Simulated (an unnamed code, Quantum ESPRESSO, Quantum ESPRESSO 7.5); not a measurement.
**Charging W(110), 5 layers**

Aim: potential against charge for W(110), 5 layers facing a metal electrode, and the capacitance that follows.

Main program and level: Quantum ESPRESSO 7.5; plane-wave DFT, PBE, GBRV ultrasoft pseudopotentials (geometry by the unnamed code with PAW datasets; geometry under PBE).

The experiments to compare with:

For W (clean (110) face), “Anisotropic work function of elemental crystals” (2019, arxiv:1902.07811) quotes earlier work: work function (clean (110) face) 5.25 eV.

**1. Starting point**

The cell holds 5 atoms: 5 W. Cell: a = 2.737 Å, b = 2.737 Å, c = 23.938 Å, α = 90.0°, β = 90.0°, γ = 70.5°. It derives from W. Vacuum lies along c.

**2. Relaxation with the unnamed code**

A relaxation in the unnamed code fixes the structure of this slab for the runs on it.

Input file input.yaml:

```yaml
crystal:
  lattice:
    - [2.2344574285, -1.58, 0.0]
    - [2.2344574285, 1.58, 0.0]
    - [0.0, 0.0, 23.9378297142]
  atoms:
    - { symbol: W, position: [0.0, 0.0, 0.3133116114] }
    - { symbol: W, position: [0.5, 0.5, 0.4066558057] }
    - { symbol: W, position: [0.0, 0.0, 0.5] }
    - { symbol: W, position: [0.5, 0.5, 0.5933441943] }
    - { symbol: W, position: [0.0, 0.0, 0.6866883886] }
kpoints:
  mp_grid: { grid: [10, 10, 1] }
hamiltonian:
  xc: pbe
scf:
  occupations: { method: fermi_dirac, width: 0.1 }
  convergence: { dr2_threshold: 1.0e-08 }
efield:
  axis: 3
  dipole_correction: true
  ramp_position: 0.97
  ramp_width: 0.04
relax:
  f_tol: 0.01
  constraints: [{ sites: [0, 1, 2] }]
output:
  write_potential: true
  write_density: true
  volumetric_format: npy
```

Command:

```bash
> dft run input.yaml --threads 4 --pin off --max-ram 8192MiB --backend cpu --events-out ev --progress --plain --runs-dir out
```

Numbers of over 12 decimals in the logs are rounded to 6 here.

What it wrote:

```text
Engine: dft, aarch64-unknown-linux-gnu
Pseudopotentials: kind: paw
Pseudopotential: W, paw, valence charge 14, recommended cutoff 420 eV (normal), W.paw
Functional definition: PBE
  parameter kappa = 0.804
  parameter beta = 0.066725
  exchange = pbe_x(kappa = kappa, mu = beta*pi^2/3)
  correlation = pbe_c(beta = beta)
Crystal: 5 atoms, lattice volume = 169.022 Å³
Basis set: ecut = 420 eV, 3347 PW (Γ), exchange–correlation on 40×40×324 points (8 copies of the dense FFT grid, shifted against one another)
Bands: 42, of which v1, the nominal top of the filled ones, is band 35 counted from 1 (34 counted from 0)
Symmetry: 4 space group operations
k-points: 31 of 100
Non-local potential: W, projectors of the file, l = 0: 3, l = 1: 2, l = 2: 2, l = 3: 1
PAW form: soft (Blöchl's): semilocal exchange-correlation on the pseudo side does not see the compensation charge
PAW one-centre angular grid: W, 590 points (default); XC on 64 Gauss nodes
Initial density: superposition of atomic densities (neutral atoms: chi_scale 0, normalization atom), corrected by the library's trained network
Initial wavefunctions: pseudopotential atomic-orbital guess
Functional: x = pbe(κ = 0.804, μ = 0.219515), c = pbe(β = 0.066725)
SCF iter   1: F=—  HF=-51921.248483 eV  |F-HF|=—  |Δ(HF+E_count)|=         —  Δρ=6.20e-3  dr2=6.66e-1  ethr=1.77e-3  p=0.001 e·Å  D=8.25e-4 V/Å  ΔV_dip=-0.02 eV  dr2_dipole=1.77e-3  V_vac-E_F(+/−)=4.96/4.98 eV  ⟨swp⟩=7.5  Hψ=13304  notcnv=0  defer=20
efield: sawtooth ramp at fractional position 0.9700 (set: `efield.ramp_position`, or a place that a band, a saddle search or an elastic batch's reference lends), width 0.0400; the density the first Hamiltonian is built on has a dipole p = 0.001 e·Å; the dipole correction subtracts the counter field D = 8.25e-4 V/Å, which shifts the + side's vacuum level by -0.02 eV against the − side's; the planar-averaged density in the ramp window peaks in size at 4.2e-5 e/Å³
automatic band count: the SCF goes on with 49 bands, as 42 were too few: the levels above may hold too much charge
preconditioner: auto → LDOS  [metal: Δε(μ)=0.033 eV  Ē_g=5.994 eV  σ=0.100 eV  W_gap=0.08  n_scr=16 (ndim 8)  ℏωp=15.6 eV  f_vac=0.463  D(μ)=4.60/eV (n_scr^D=16)  β→1.0]
SCF iter   2: F=—  HF=-51921.227082 eV  |F-HF|=—  |Δ(HF+E_count)|=   2.14e-2  Δρ=1.51e-3  dr2=6.06e-3  ethr=9.52e-4  p=0.000 e·Å  D=2.31e-4 V/Å  ΔV_dip=-0.01 eV  dr2_dipole=1.51e-4  V_vac-E_F(+/−)=4.91/4.91 eV  ⟨swp⟩=1.6  Hψ=1817  notcnv=0  defer=28
SCF iter   3: F=—  HF=-51921.225426 eV  |F-HF|=—  |Δ(HF+E_count)|=   1.66e-3  Δρ=6.79e-4  dr2=1.97e-3  ethr=8.65e-6  p=0.000 e·Å  D=6.33e-5 V/Å  ΔV_dip=-0.00 eV  dr2_dipole=5.34e-7  V_vac-E_F(+/−)=4.91/4.91 eV  ⟨swp⟩=3.6  Hψ=2947  notcnv=0  defer=28
SCF iter   4: F=—  HF=-51921.225217 eV  |F-HF|=—  |Δ(HF+E_count)|=   2.08e-4  Δρ=1.02e-4  dr2=2.77e-5  ethr=2.82e-6  p=0.000 e·Å  D=3.67e-5 V/Å  ΔV_dip=-0.00 eV  dr2_dipole=3.10e-9  V_vac-E_F(+/−)=4.90/4.91 eV  ⟨swp⟩=2.2  Hψ=1803  notcnv=0  defer=28
SCF iter   5: F=—  HF=-51921.225198 eV  |F-HF|=—  |Δ(HF+E_count)|=   1.92e-5  Δρ=2.50e-5  dr2=3.10e-6  ethr=3.96e-8  p=0.000 e·Å  D=1.11e-5 V/Å  ΔV_dip=-0.00 eV  dr2_dipole=1.60e-8  V_vac-E_F(+/−)=4.90/4.90 eV  ⟨swp⟩=3.2  Hψ=2475  notcnv=0  defer=28
SCF iter   6: F=—  HF=-51921.225192 eV  |F-HF|=—  |Δ(HF+E_count)|=   5.98e-6  Δρ=6.65e-6  dr2=1.17e-7  ethr=4.43e-9  p=0.000 e·Å  D=5.23e-6 V/Å  ΔV_dip=-0.00 eV  dr2_dipole=3.76e-10  V_vac-E_F(+/−)=4.90/4.90 eV  ⟨swp⟩=2.1  Hψ=2029  notcnv=0  defer=28
SCF iter   7: F=—  HF=-51921.225192 eV  |F-HF|=—  |Δ(HF+E_count)|=   1.01e-7  Δρ=2.73e-6  dr2=4.81e-8  ethr=1.43e-11  p=0.000 e·Å  D=2.11e-6 V/Å  ΔV_dip=-0.00 eV  dr2_dipole=8.59e-12  V_vac-E_F(+/−)=4.90/4.90 eV  ⟨swp⟩=12.5  Hψ=11355  notcnv=0
SCF iter   8: F=-51921.225192 eV  HF=-51921.225192 eV  |F-HF|=2.33e-10  |Δ(HF+E_count)|=  2.47e-10  Δρ=8.58e-7  dr2=2.43e-9  ethr=1.43e-11  p=0.000 e·Å  D=1.71e-6 V/Å  ΔV_dip=-0.00 eV  dr2_dipole=1.44e-10  V_vac-E_F(+/−)=4.90/4.90 eV  ⟨swp⟩=9.4  Hψ=10505  notcnv=0
SCF 1 converged in 8 iterations: F = -51921.225192 eV  dr2 = 2.43e-9
  greatest PAW one-centre occupation: 1.000 electrons in one spin orbital (limit 2), on the W atom at site 4 (counted from 0), in its partial waves of l = 0
relax step   1: F+E_penalty+E_count = -51921.22519228 eV  Δ(F+E_penalty+E_count) = +0.000e0 eV  max|allowed force component| = 6.855e-1 eV/Å  Δτ_max = 0.0000 Å  (8 SCF iters, accepted)
Bands: 49, of which v1, the nominal top of the filled ones, is band 35 counted from 1 (34 counted from 0)
Initial density: handed on by an earlier stage of this run
Initial wavefunctions: those handed on with the density
iter 1 solved again at ethr=1.06e-3 eV; its pass at ethr=3.10e-3 eV (dr2=7.45e-1 eV) is discarded
SCF iter   1: F=—  HF=-51921.227471 eV  |F-HF|=—  |Δ(HF+E_count)|=         —  Δρ=8.50e-3  dr2=7.93e-1  ethr=1.06e-3  p=-0.000 e·Å  D=-1.82e-6 V/Å  ΔV_dip=0.00 eV  dr2_dipole=2.57e-1  V_vac-E_F(+/−)=4.94/4.94 eV  ⟨swp⟩=1.3  Hψ=5277  notcnv=0  defer=50
efield: sawtooth ramp at fractional position 0.9700 (set: `efield.ramp_position`, or a place that a band, a saddle search or an elastic batch's reference lends), width 0.0400; the density the first Hamiltonian is built on has a dipole p = -0.000 e·Å; the dipole correction subtracts the counter field D = -1.82e-6 V/Å, which shifts the + side's vacuum level by +0.00 eV against the − side's; the planar-averaged density in the ramp window peaks in size at 7.2e-6 e/Å³
preconditioner: auto → LDOS  [metal: Δε(μ)=0.017 eV  Ē_g=6.005 eV  σ=0.100 eV  W_gap=0.04  n_scr=16 (ndim 8)  ℏωp=15.6 eV  f_vac=0.463  D(μ)=3.81/eV (n_scr^D=14)  β→1.0]
SCF iter   2: F=—  HF=-51921.207513 eV  |F-HF|=—  |Δ(HF+E_count)|=   2.00e-2  Δρ=4.71e-3  dr2=1.44e-1  ethr=1.06e-3  p=0.006 e·Å  D=6.82e-3 V/Å  ΔV_dip=-0.16 eV  dr2_dipole=2.96e-4  V_vac-E_F(+/−)=4.73/4.89 eV  ⟨swp⟩=2.5  Hψ=2366  notcnv=0  defer=50
SCF iter   3: F=—  HF=-51921.186410 eV  |F-HF|=—  |Δ(HF+E_count)|=   2.11e-2  Δρ=1.77e-3  dr2=2.24e-2  ethr=2.06e-4  p=0.004 e·Å  D=4.15e-3 V/Å  ΔV_dip=-0.10 eV  dr2_dipole=4.87e-4  V_vac-E_F(+/−)=4.80/4.89 eV  ⟨swp⟩=3.5  Hψ=3131  notcnv=0  defer=50
SCF iter   4: F=—  HF=-51921.182091 eV  |F-HF|=—  |Δ(HF+E_count)|=   4.32e-3  Δρ=3.71e-4  dr2=1.19e-3  ethr=3.20e-5  p=0.005 e·Å  D=5.63e-3 V/Å  ΔV_dip=-0.13 eV  dr2_dipole=1.25e-4  V_vac-E_F(+/−)=4.76/4.89 eV  ⟨swp⟩=2.2  Hψ=2080  notcnv=0  defer=50
[...]
SCF iter   4: F=—  HF=-51921.239274 eV  |F-HF|=—  |Δ(HF+E_count)|=   2.76e-3  Δρ=2.97e-4  dr2=6.02e-4  ethr=1.94e-5  p=0.004 e·Å  D=4.31e-3 V/Å  ΔV_dip=-0.10 eV  dr2_dipole=2.89e-6  V_vac-E_F(+/−)=4.79/4.90 eV  ⟨swp⟩=2.0  Hψ=1926  notcnv=0  defer=50
SCF iter   5: F=—  HF=-51921.239185 eV  |F-HF|=—  |Δ(HF+E_count)|=   8.87e-5  Δρ=6.67e-5  dr2=2.60e-5  ethr=8.61e-7  p=0.003 e·Å  D=3.71e-3 V/Å  ΔV_dip=-0.09 eV  dr2_dipole=3.38e-6  V_vac-E_F(+/−)=4.81/4.90 eV  ⟨swp⟩=2.5  Hψ=2507  notcnv=0  defer=50
SCF iter   6: F=—  HF=-51921.239166 eV  |F-HF|=—  |Δ(HF+E_count)|=   1.91e-5  Δρ=2.94e-5  dr2=6.61e-6  ethr=3.72e-8  p=0.003 e·Å  D=3.30e-3 V/Å  ΔV_dip=-0.08 eV  dr2_dipole=3.59e-7  V_vac-E_F(+/−)=4.82/4.90 eV  ⟨swp⟩=2.7  Hψ=2466  notcnv=0  defer=50
SCF iter   7: F=—  HF=-51921.239161 eV  |F-HF|=—  |Δ(HF+E_count)|=   5.26e-6  Δρ=1.03e-5  dr2=4.71e-7  ethr=9.45e-9  p=0.003 e·Å  D=3.07e-3 V/Å  ΔV_dip=-0.07 eV  dr2_dipole=1.96e-9  V_vac-E_F(+/−)=4.82/4.90 eV  ⟨swp⟩=2.4  Hψ=2211  notcnv=0  defer=50
SCF iter   8: F=—  HF=-51921.239161 eV  |F-HF|=—  |Δ(HF+E_count)|=   7.71e-8  Δρ=3.95e-6  dr2=8.34e-8  ethr=6.72e-10  p=0.003 e·Å  D=3.02e-3 V/Å  ΔV_dip=-0.07 eV  dr2_dipole=1.03e-8  V_vac-E_F(+/−)=4.83/4.90 eV  ⟨swp⟩=2.4  Hψ=2190  notcnv=0  defer=50
SCF iter   9: F=-51921.239161 eV  HF=-51921.239161 eV  |F-HF|=4.29e-10  |Δ(HF+E_count)|=   6.93e-8  Δρ=1.30e-6  dr2=4.27e-9  ethr=1.43e-11  p=0.003 e·Å  D=2.99e-3 V/Å  ΔV_dip=-0.07 eV  dr2_dipole=1.10e-11  V_vac-E_F(+/−)=4.83/4.90 eV  ⟨swp⟩=9.9  Hψ=10861  notcnv=0
SCF 3 converged in 9 iterations: F = -51921.239161 eV  dr2 = 4.27e-9
relax step   3: F+E_penalty+E_count = -51921.23916099 eV  Δ(F+E_penalty+E_count) = -1.397e-2 eV  max|allowed force component| = 8.857e-2 eV/Å  Δτ_max = 0.0384 Å  (9 SCF iters, accepted)
SCF iter   1: F=—  HF=-51921.239914 eV  |F-HF|=—  |Δ(HF+E_count)|=         —  Δρ=7.00e-4  dr2=3.44e-3  ethr=1.22e-4  p=0.003 e·Å  D=2.99e-3 V/Å  ΔV_dip=-0.07 eV  dr2_dipole=1.15e-4  V_vac-E_F(+/−)=4.83/4.90 eV  ⟨swp⟩=2.1  Hψ=2410  notcnv=0  defer=51
efield: sawtooth ramp at fractional position 0.9700 (set: `efield.ramp_position`, or a place that a band, a saddle search or an elastic batch's reference lends), width 0.0400; the density the first Hamiltonian is built on has a dipole p = 0.003 e·Å; the dipole correction subtracts the counter field D = 2.99e-3 V/Å, which shifts the + side's vacuum level by -0.07 eV against the − side's; the planar-averaged density in the ramp window peaks in size at 4.0e-6 e/Å³
preconditioner: auto → LDOS  [metal: Δε(μ)=0.008 eV  Ē_g=5.988 eV  σ=0.100 eV  W_gap=0.02  n_scr=16 (ndim 8)  ℏωp=15.6 eV  f_vac=0.463  D(μ)=4.15/eV (n_scr^D=16)  β→1.0]
SCF iter   2: F=—  HF=-51921.239728 eV  |F-HF|=—  |Δ(HF+E_count)|=   1.86e-4  Δρ=3.31e-4  dr2=6.76e-4  ethr=4.91e-6  p=0.002 e·Å  D=2.38e-3 V/Å  ΔV_dip=-0.06 eV  dr2_dipole=5.94e-6  V_vac-E_F(+/−)=4.84/4.90 eV  ⟨swp⟩=2.1  Hψ=2229  notcnv=0  defer=51
SCF iter   3: F=—  HF=-51921.239659 eV  |F-HF|=—  |Δ(HF+E_count)|=   6.93e-5  Δρ=1.31e-4  dr2=1.18e-4  ethr=9.66e-7  p=0.002 e·Å  D=2.57e-3 V/Å  ΔV_dip=-0.06 eV  dr2_dipole=1.24e-5  V_vac-E_F(+/−)=4.84/4.90 eV  ⟨swp⟩=3.0  Hψ=2682  notcnv=0  defer=51
SCF iter   4: F=—  HF=-51921.239635 eV  |F-HF|=—  |Δ(HF+E_count)|=   2.35e-5  Δρ=3.13e-5  dr2=7.09e-6  ethr=1.69e-7  p=0.002 e·Å  D=2.48e-3 V/Å  ΔV_dip=-0.06 eV  dr2_dipole=1.20e-6  V_vac-E_F(+/−)=4.84/4.90 eV  ⟨swp⟩=2.6  Hψ=2192  notcnv=0  defer=51
SCF iter   5: F=—  HF=-51921.239615 eV  |F-HF|=—  |Δ(HF+E_count)|=   2.03e-5  Δρ=1.06e-5  dr2=3.64e-7  ethr=1.01e-8  p=0.002 e·Å  D=2.45e-3 V/Å  ΔV_dip=-0.06 eV  dr2_dipole=2.34e-9  V_vac-E_F(+/−)=4.84/4.90 eV  ⟨swp⟩=2.2  Hψ=2150  notcnv=0  defer=51
SCF iter   6: F=—  HF=-51921.239615 eV  |F-HF|=—  |Δ(HF+E_count)|=   9.94e-8  Δρ=4.36e-6  dr2=4.93e-8  ethr=5.21e-10  p=0.002 e·Å  D=2.45e-3 V/Å  ΔV_dip=-0.06 eV  dr2_dipole=2.35e-9  V_vac-E_F(+/−)=4.84/4.90 eV  ⟨swp⟩=2.9  Hψ=2574  notcnv=0  defer=51
SCF iter   7: F=-51921.239615 eV  HF=-51921.239615 eV  |F-HF|=4.79e-9  |Δ(HF+E_count)|=   4.43e-8  Δρ=1.81e-6  dr2=9.46e-9  ethr=1.43e-11  p=0.002 e·Å  D=2.45e-3 V/Å  ΔV_dip=-0.06 eV  dr2_dipole=2.01e-11  V_vac-E_F(+/−)=4.84/4.90 eV  ⟨swp⟩=11.6  Hψ=10297  notcnv=0
SCF 4 converged in 7 iterations: F = -51921.239615 eV  dr2 = 9.46e-9
relax step   4: F+E_penalty+E_count = -51921.23961497 eV  Δ(F+E_penalty+E_count) = -4.540e-4 eV  max|allowed force component| = 4.852e-3 eV/Å  Δτ_max = 0.0119 Å  (7 SCF iters, accepted)
NSCF: frozen V_eff on 31 k-points
the band table was solved once a step of the walk had ended and its energy, with any forces and stress, was formed, with the checks that follow a solve (7923 applications of the Hamiltonian). They found nothing against the state; the energy, forces and stress were not computed again (output.eigenvalues in the input reference)
WARN: The output density's exchange-correlation potential varies sharply where the density is thin. Do not read a vacuum level from v_tot or v_xc, or from such a field of the output density. On a cell that repeats whose density bears no net charge and no dipole along the vacuum's axis use v_es (v_loc + v_h of the components); under efield.dipole_correction with no amplitude use v_es + v_field, which holds any externa [...]
SCF converged after 7 iterations
Free energy (F): -51921.239615 eV
Harris-Foulkes:  -51921.239615 eV  (|F-HF|=4.79e-9)
Internal energy: -51921.103278 eV  (E = F + TS)
E sigma→0 (E₀):  -51921.171447 eV
Entropy (-TS):   -0.136337 eV (-27.267 meV/atom)
Fermi energy:    8.122422 eV
Dipole field:    D = 0.002439 V/Å  (p = 0.002279 e·Å, saw-weighted, corrected)
Work function:   Φ+ = 4.8408 eV   Φ− = 4.8993 eV
Levels:          The Fermi level and band energies are counted from a zero that moves with the ramp; work functions are not
--- Per-component energies (eV) ---
  E_band       = -1415.111472
  E_kinetic    = 2243.310136
  E_local      = -75542.443641  (includes V_loc(G=0)·N_el)
  E_nonlocal   = 4.834998
  E_hartree    = 36846.220383
  E_xc         = -1330.618513
  E_vxc        = -1188.546748  (∫ρ·V_xc dr)
  E_paw        = -42812.423598  (= ΣΔE_a)
  E_vpaw       = -624.676209  (= ΣTr[D̂ρ^β])
  E_aug_tail   = -0.000291  (compensation charges beyond the density's cutoff)
  E_efield     = 0.000003  (sawtooth field / dipole correction)
  E_vefield    = -0.042096  (∫n·V_field dr)
  E_ewald      = 28670.017245
  E_smearing   = -0.136337  (= −TS)
  E_closure    = -0.000000  (closes the sum)
  Σ components = -51921.239615   (vs F -51921.239615, Δ=0.00e0)
--- Forces (eV/Å), atoms counted from 1 ---
  atom   1  W     -0.00000000     0.00000000     0.35525300
  atom   2  W      0.00000000     0.00000000    -0.67699972
  atom   3  W     -0.00000000     0.00000000     0.32676964
  atom   4  W      0.00000000    -0.00000000    -0.00485169
  atom   5  W      0.00000000    -0.00000000    -0.00017085
  max |Σ_I F_I| component: 3.70e-7 eV/Å
--- Band table (eV; the first three rows and the last of 31) ---
  k-point 0: bands = [... 31 lower, 6.6900, 6.7861, 6.8617, 7.2229, 7.9583, 8.2562, 8.6797, 9.7139, ... 10 higher]
  k-point 1: bands = [... 31 lower, 6.5420, 6.6120, 7.0742, 7.4971, 7.5697, 8.1166, 8.6090, 9.4869, ... 10 higher]
  k-point 2: bands = [... 31 lower, 6.2541, 6.3922, 6.8049, 6.9901, 8.1207, 8.3537, 9.3533, 9.4769, ... 10 higher]
  k-point 30: bands = [... 31 lower, 7.8020, 8.4944, 8.7725, 8.9976, 9.7501, 9.9794, 10.0379, 10.0551, ... 10 higher]
--- Relaxed structure (4 steps of the walk, 3 accepted, 0 SCFs on fresh bases) ---
  F+E_penalty+E_count = -51921.23961497 eV   max|allowed force component| = 4.852e-3 eV/Å
  atoms:
    - { symbol: W, position: [0.0, 0.0, 0.313312] }
    - { symbol: W, position: [0.5, 0.5, 0.406656] }
    - { symbol: W, position: [0.0, 0.0, 0.500000] }
    - { symbol: W, position: [0.5, 0.5, 0.595023] }
    - { symbol: W, position: [0, 0, 0.686509] }
```

Elapsed: 34 s, on 4 threads of Arm Neoverse V1, shared host; peak memory 0.56 GiB; 2.3 min of CPU time.

The steps of the relaxation:

```tsv
step	energy less that of the first step (eV)	largest force component (eV/Å)
1	0.0000	0.6855
2	0.0433	1.3540
3	-0.0140	0.0886
4	-0.0144	0.0049
```

Relaxation step 2 was tried and not accepted.

Forces are held to the 4 operations that the run works with; a distortion that breaks them can't arise in this run.

The atoms that moved most (Å):

```tsv
atom	dx	dy	dz	length
W4	0.000	0.000	0.040	0.040
```

Final coordinates:

```cif
data_structure
_symmetry_space_group_name_H-M 'P 1'
_symmetry_Int_Tables_number 1
_cell_length_a 2.7366
_cell_length_b 2.7366
_cell_length_c 23.9378
_cell_angle_alpha 90.000
_cell_angle_beta 90.000
_cell_angle_gamma 70.529
_cell_volume 169.02
loop_
_atom_site_label
_atom_site_type_symbol
_atom_site_fract_x
_atom_site_fract_y
_atom_site_fract_z
_atom_site_occupancy
W1 W 0.00000 0.00000 0.31331 1
W2 W 0.50000 0.50000 0.40666 1
W3 W 0.00000 0.00000 0.50000 1
W4 W 0.50000 0.50000 0.59502 1
W5 W 0.00000 0.00000 0.68651 1
```

The relaxation lowers the energy by 3 meV an atom. Held were the atoms numbered 1, 2 and 3; the forces quoted are those on the free ones.

Numbers from this step:

```
free energy                     : -51921.2396 eV
energy at zero smearing         : -51921.1714 eV
smearing term TS                : 0.1363 eV
Fermi energy                    : 8.122 eV
symmetry operations             : 4
work function of the upper face : 4.841 eV
work function of the lower face : 4.899 eV
dipole along the normal         : 0.002279 e·Å
```

[end of part 1 of 6]

[Logs are printed without paths, hosts, clocks, repeated set-up lines and the standing remarks that a program may print on its own settings, such as how far it seeks lower states.]

[Hosts, paths, dates, database ids (printed as entryN), source tags and the programs' standing remarks are cut or masked in the printed files.]

[Maps of the electrostatic potential energy from the unnamed code leave out the sawtooth potential of an applied field or a dipole correction, so their vacuum need not be flat; planar profiles and work functions include it.]
